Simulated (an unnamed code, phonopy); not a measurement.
# NaH: free energy at 0 K against volume, fitted and tested on a withheld row

System: NaH, 1 Na and 1 H in the cell, space group Fm-3m. From the study “How NaH (Fm-3m) expands on warming”.

Method: DFT LDA, scalar-relativistic, plane waves, PAW (unnamed code).

The table, with one value held back:

```csv
volume (Å³/atom),free energy at 0 K (meV/atom)
12.893,?
13.087,4.06
13.217,3.53
13.549,3.16
13.889,4.04
14.238,6.15
14.596,9.41
```

Fit the rows given and predict the free energy at 0 K at volume = 12.893 Å³/atom.

**Law.** Energy against volume follows the Birch–Murnaghan form, which is a polynomial in the Eulerian strain: third order, a cubic in t = (V/13.549)^(−2/3) − 1. In symbols, E = c0 + c1 t + c2 t² + c3 t³, with free energy at 0 K in meV/atom.

**Fit.** Least squares on 6 rows gives c0 = 3.1541, c1 = -16.0325, c2 = 2335.53 and c3 = -53.6603.

```
volume (Å³/atom)          t  computed    fit  computed − fit
          13.087   0.023398      4.06  4.057           0.003
          13.217   0.016677      3.53  3.536          -0.006
          13.549          0      3.16  3.154           0.006
          13.889  -0.016387      4.04  4.044          -0.004
          14.238  -0.032527      6.15  6.148           0.002
          14.596  -0.048412      9.41  9.410           0.000
```

The slope vanishes at t = 0.003433, so the minimum lies at V = 13.549 × (1 + t)^(−3/2) = 13.48 Å³/atom. There B = V d²E/dV² = (4/9)(1 + t)² (d²E/dt²) / V = 24.8 GPa.

**Prediction.** At volume = 12.893 Å³/atom, t = 0.033639, so the law predicts 5.256 meV/atom. The computed value is 5.25 meV/atom, within one unit of its last digit of the prediction. The row lies beyond the fitted rows, so this is an extrapolation. The miss is of the size of the rounding of the printed values.

Measured cost of this study's runs, whether or not they are used above (unnamed code, LDA, NaH, 2 atoms), all on 2 threads of Arm Neoverse V2, shared host:

| run | k-mesh | cutoff | q-mesh | runs | wall time |
| --- | --- | --- | --- | --- | --- |
| SCF | 6×6×6 | 420 eV | – | 1 | 0.29 s |
| cell relaxation | 8×8×8 | 420 eV | – | 3 | 0.73 to 1.6 s each |
| DFPT phonons and thermal expansion | 8×8×8 | 487.2 eV | 2×2×2 | 1 | 63 s |
| DFPT phonons and thermal expansion | 8×8×8 | 487.2 eV | 4×4×4 | 1 | 5.1 min |

[Logs are printed without paths, hosts, clocks, repeated set-up lines and the standing remarks that a program may print on its own settings, such as how far it seeks lower states.]

[Hosts, paths, dates, database ids (printed as entryN), source tags and the programs' standing remarks are cut or masked in the printed files.]

[A step with changed settings may run another functional than the one named; its input shows which.]
